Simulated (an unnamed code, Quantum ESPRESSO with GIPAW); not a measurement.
# GeH4: NMR parameters from first principles, part 2 of 2

The task is to compute NMR shifts of GeH4 site by site and to simulate its spectra.

Quantum ESPRESSO with GIPAW; PBEsol.

So far. Step 3 (GIPAW: job nmr): In this run the largest span is that of Ge (site symmetry 1), with principal values 1538, 1548 and 1552 ppm. On H(1) the most shielded direction lies along its short bond to Ge. On H(2) the most shielded direction lies along its short bond to Ge.

## (4) Electric field gradients

Level of this step: DFT, PBEsol, plane-wave PAW, default files, scalar-relativistic, field gradients (unnamed code).

2H and 73Ge have a quadrupole moment, which couples to the field gradient and broadens the lines. The gradient is a property of the ground-state density and needs no response; it is taken from a second code that counts the whole PAW charge. C_Q = eQV_zz/h, with Q = 0.00285783 barn for 2H, -0.196 barn for 73Ge.

This step: DFT, PBEsol, plane-wave PAW, default files (PAW set soft_2), scalar-relativistic, field gradients (unnamed code), on the same atoms.

File input.yaml:

```yaml
crystal:
  lattice:
    - [4.53932, 0.0, 0.0]
    - [0.0, 7.35565, 0.0]
    - [0.0, 0.0, 8.15934]
  atoms:
    - { symbol: Ge, position: [0.1497778525, 0.5091881809, 0.8561282022] }
    - { symbol: Ge, position: [0.6497778525, 0.9908118191, 0.1438717978] }
    - { symbol: Ge, position: [0.8502221475, 0.0091881809, 0.6438717978] }
    - { symbol: Ge, position: [0.3502221475, 0.4908118191, 0.3561282022] }
    - { symbol: H, position: [0.9461665174, 0.4457864388, 0.9949509356] }
    - { symbol: H, position: [0.4461665174, 0.0542135612, 0.0050490644] }
    - { symbol: H, position: [0.0538334826, 0.9457864388, 0.5050490644] }
    - { symbol: H, position: [0.5538334826, 0.5542135612, 0.4949509356] }
    - { symbol: H, position: [0.9650675067, 0.5404543357, 0.7009674112] }
    - { symbol: H, position: [0.4650675067, 0.9595456643, 0.2990325888] }
    - { symbol: H, position: [0.0349324933, 0.0404543357, 0.7990325888] }
    - { symbol: H, position: [0.5349324933, 0.4595456643, 0.2009674112] }
    - { symbol: H, position: [0.3015313583, 0.6872387826, 0.9058128019] }
    - { symbol: H, position: [0.8015313583, 0.8127612174, 0.0941871981] }
    - { symbol: H, position: [0.6984686417, 0.1872387826, 0.5941871981] }
    - { symbol: H, position: [0.1984686417, 0.3127612174, 0.4058128019] }
    - { symbol: H, position: [0.3830303903, 0.3634422669, 0.8217145459] }
    - { symbol: H, position: [0.8830303903, 0.1365577331, 0.1782854541] }
    - { symbol: H, position: [0.6169696097, 0.8634422669, 0.6782854541] }
    - { symbol: H, position: [0.1169696097, 0.6365577331, 0.3217145459] }
kpoints:
  mp_grid: { grid: [4, 3, 3] }
scf:
  occupations: { method: fixed }
hamiltonian:
  xc: pbesol
  pseudopotentials: { kind: paw, frozen_core: stored }
output:
  forces: false
  stress: false
  efg: { quadrupole_moments_barn: { Ge: -0.196, H: 0.00285783 } }
```

On the command line:

```sh
dft run input.yaml --threads 4 --pin off --max-ram 16384MiB --backend cpu --events-out ev --progress --plain --runs-dir out
```

Log:

```text
[... set-up, SCF cycles and energies left out ...]
--- PAW observables at the nuclei: V_zz in 10²¹ V/m², potentials from the cell's mean, atoms counted from 1 ---
  atom   1  Ge V_zz =    +0.403535   η = 0.8221   by run symmetry: allowed   C_q = -1.9125 MHz
  atom   2  Ge V_zz =    +0.403535   η = 0.8221   by run symmetry: allowed   C_q = -1.9125 MHz
  atom   3  Ge V_zz =    +0.403535   η = 0.8221   by run symmetry: allowed   C_q = -1.9125 MHz
  atom   4  Ge V_zz =    +0.403535   η = 0.8221   by run symmetry: allowed   C_q = -1.9125 MHz
  atom   5  H  V_zz =    +1.257538   η = 0.0081   by run symmetry: allowed   C_q = +0.0869 MHz
  atom   6  H  V_zz =    +1.257538   η = 0.0081   by run symmetry: allowed   C_q = +0.0869 MHz
  atom   7  H  V_zz =    +1.257538   η = 0.0081   by run symmetry: allowed   C_q = +0.0869 MHz
  atom   8  H  V_zz =    +1.257538   η = 0.0081   by run symmetry: allowed   C_q = +0.0869 MHz
  atom   9  H  V_zz =    +1.251751   η = 0.0035   by run symmetry: allowed   C_q = +0.0865 MHz
  atom  10  H  V_zz =    +1.251751   η = 0.0035   by run symmetry: allowed   C_q = +0.0865 MHz
  atom  11  H  V_zz =    +1.251751   η = 0.0035   by run symmetry: allowed   C_q = +0.0865 MHz
  atom  12  H  V_zz =    +1.251751   η = 0.0035   by run symmetry: allowed   C_q = +0.0865 MHz
  atom  13  H  V_zz =    +1.256416   η = 0.0020   by run symmetry: allowed   C_q = +0.0868 MHz
  atom  14  H  V_zz =    +1.256416   η = 0.0020   by run symmetry: allowed   C_q = +0.0868 MHz
  atom  15  H  V_zz =    +1.256416   η = 0.0020   by run symmetry: allowed   C_q = +0.0868 MHz
  atom  16  H  V_zz =    +1.256416   η = 0.0020   by run symmetry: allowed   C_q = +0.0868 MHz
  atom  17  H  V_zz =    +1.265212   η = 0.0057   by run symmetry: allowed   C_q = +0.0874 MHz
  atom  18  H  V_zz =    +1.265212   η = 0.0057   by run symmetry: allowed   C_q = +0.0874 MHz
  atom  19  H  V_zz =    +1.265212   η = 0.0057   by run symmetry: allowed   C_q = +0.0874 MHz
  atom  20  H  V_zz =    +1.265212   η = 0.0057   by run symmetry: allowed   C_q = +0.0874 MHz
[the lines on potentials at the nuclei are left out]
```

Wall time 3.3 s (4 threads of Arm Neoverse V2, shared host); peak memory 0.61 GiB; 8.4 s of CPU time.

Among nuclei of half-integer spin the second-order effect is largest for 73Ge on Ge (spin 9/2, C_Q -1.91 MHz): at 9.4 T it moves the centre of gravity of the MAS line by -32 ppm from δ_iso, and by a quarter of that at twice the field, by δ_Q = −(3/40)(C_Q/ν0)²(1 + η²/3)[I(I+1) − 3/4]/[I²(2I−1)²] × 10⁶ ppm with ν0 = 14.0 MHz.

## (5) From shieldings to shifts

A shielding is counted from the bare nucleus and a shift from a reference compound, with the opposite sign. A fitted line does better than one reference, as its slope takes up part of the functional's error. For ¹H and ⁷Li, with little paramagnetic shielding, slope and scatter come mostly from geometry, vibration and the shape term.

To turn shieldings into shifts, lines fitted to measured solids are used. 1H: δ = (29.71 − σ) / 1.204, zero at TMS, fitted to 11 measured values, from Ca(BH4)2, Ca(OH)2, CsH2PO4, LiBH4, LiH, MgH2, NaH, NaOH and NH4H2PO4, with a scatter of 0.61 ppm r.m.s., with σ taken with the shape term of a sphere (4.8 ppm here). Kinds of site that fitted badly were split off after the misses were seen, so the scatter is that of the points kept.

Covalently bonded atoms count as neighbours within 1.18 times the sum of their radii. Otherwise a cation's neighbours lie within 1.2 times its shortest bond (1.3 for large cations, each anion's radius taken off where they differ), and an anion's are the cations that count it.

```
site  atom no.  atoms in cell  surroundings  bonds (Å)  δ_iso (ppm)  C_Q (MHz)   η_Q
  Ge         1              4          GeH4      1.534            -      -1.91  0.82
H(1)         5              4   bound to Ge      1.535         3.21      0.087  0.01
H(2)         9              4   bound to Ge      1.536         3.13      0.086  0.00
H(3)        13              4   bound to Ge      1.534         3.15      0.087  0.00
H(4)        17              4   bound to Ge      1.533         3.24      0.087  0.01
```

The 4 H sites spread over 0.12 ppm in shielding, from H(4) (least shielded) to H(2).

Simulated spectrum, 1H MAS at 60 kHz, 23.5 T (1000.6 MHz), lines broadened by 0.5 ppm; rigid lattice, with dipolar and J couplings left out: a single narrow line at 3.18 ppm.

At this broadening the 4 sites give 1 resolved isotropic line.

Simulated spectrum: 73Ge fast MAS, 9.4 T (14.0 MHz), central transition to second order, lines broadened by 3 ppm; the axis counts ppm from the isotropic position of Ge, as −Δσ; rigid lattice, with dipolar and J couplings and satellite transitions left out.

```
offset (ppm)  intensity
        14.6       0.00
        11.4       0.00
         8.3       0.00
         5.1       0.01
         2.2       0.02
        -0.9       0.20
        -4.1       0.30
        -7.0       0.32
       -10.1       0.35
       -13.3       0.38
       -16.2       0.41
       -19.3       0.45
       -22.5       0.51
       -25.6       0.60
       -28.5       0.76
       -31.7       0.91
       -34.8       0.91
       -36.8       1.00
       -37.7       0.96
       -40.9       0.49
       -44.0       0.33
       -46.9       0.29
       -50.1       0.26
       -53.2       0.24
       -56.4       0.23
       -59.3       0.21
       -62.4       0.20
       -65.6       0.17
       -68.5       0.09
       -71.7       0.05
       -74.8       0.01
       -77.7       0.00
       -80.9       0.00
       -84.0       0.00
       -86.9       0.00
```

Most prominent maxima (ppm: height): -31.2: 0.92, -36.8: 1.00.

## (6) Result

Each row names what was changed: another mesh tests the sampling of the zone.

Changes of σ_iso (ppm) against the run above (PBEsol, cutoffs 55 and 330 Ry, mesh 4×3×3). A run is marked as doubtful where the f-sum miss passes 0.015 electrons, or that much for each three atoms in larger cells (with Tl, Pb, Hg, Bi or Sn a third of that, or a mesh spacing over 0.26 Å⁻¹), or where the susceptibility is unphysically large.

```
                run  f-sum miss    Ge   H(1)   H(2)   H(3)   H(4)
mesh 3×2×2 (marked)        0.11  +4.2  -0.03  -0.02  +0.00  -0.00
```

## (7) Outcome

| Property | Result |
| --- | --- |
| 1H shift | 3.24, 3.21, 3.15, 3.13 ppm |
| 2H size of C_Q | 0.087, 0.087, 0.087, 0.086 MHz |
| 73Ge shielding without shape term | 1546 ppm |
| 73Ge size of C_Q | 1.91 MHz |

**Reading.** 1H has 4 sites, in the ratio 1:1:1:1: H(4) (bound to Ge) at a shift of 3.24, H(1) (bound to Ge) at a shift of 3.21, H(3) (bound to Ge) at a shift of 3.15 and H(2) (bound to Ge) at a shift of 3.13 ppm. The closest two lie 0.018 ppm apart, less than the scatter of the reference line; errors within one crystal cancel in part, but their order is not certain. A finer mesh and a higher cutoff were not carried through on these files. Hydrogen's values are less sure: spans of ¹H carry errors of some ppm on PAW files, the bulk susceptibility matters on its narrow scale, and it is treated as a fixed classical nucleus at 0 K. This build of gipaw.x prints that it is not audited and that its numbers are no references by themselves. It also reports spline_ps as false although the input sets it; why was not traced. The field gradients use PAW files made for PBE.

[Banner, clock, file and message-heading lines were taken out of the pw.x and gipaw.x logs.]

[Logs are printed without paths, hosts, clocks, repeated set-up lines and the standing remarks that a program may print on its own settings, such as how far it seeks lower states.]

[Hosts, paths, dates, database ids (printed as entryN), source tags and the programs' standing remarks are cut or masked in the printed files.]

[Where no reference line passes its bar on scatter, no shift is given, so a measured shift of this compound may stand uncompared.]

[This study's Quantum ESPRESSO runs used a patched development version (8.0dev).]
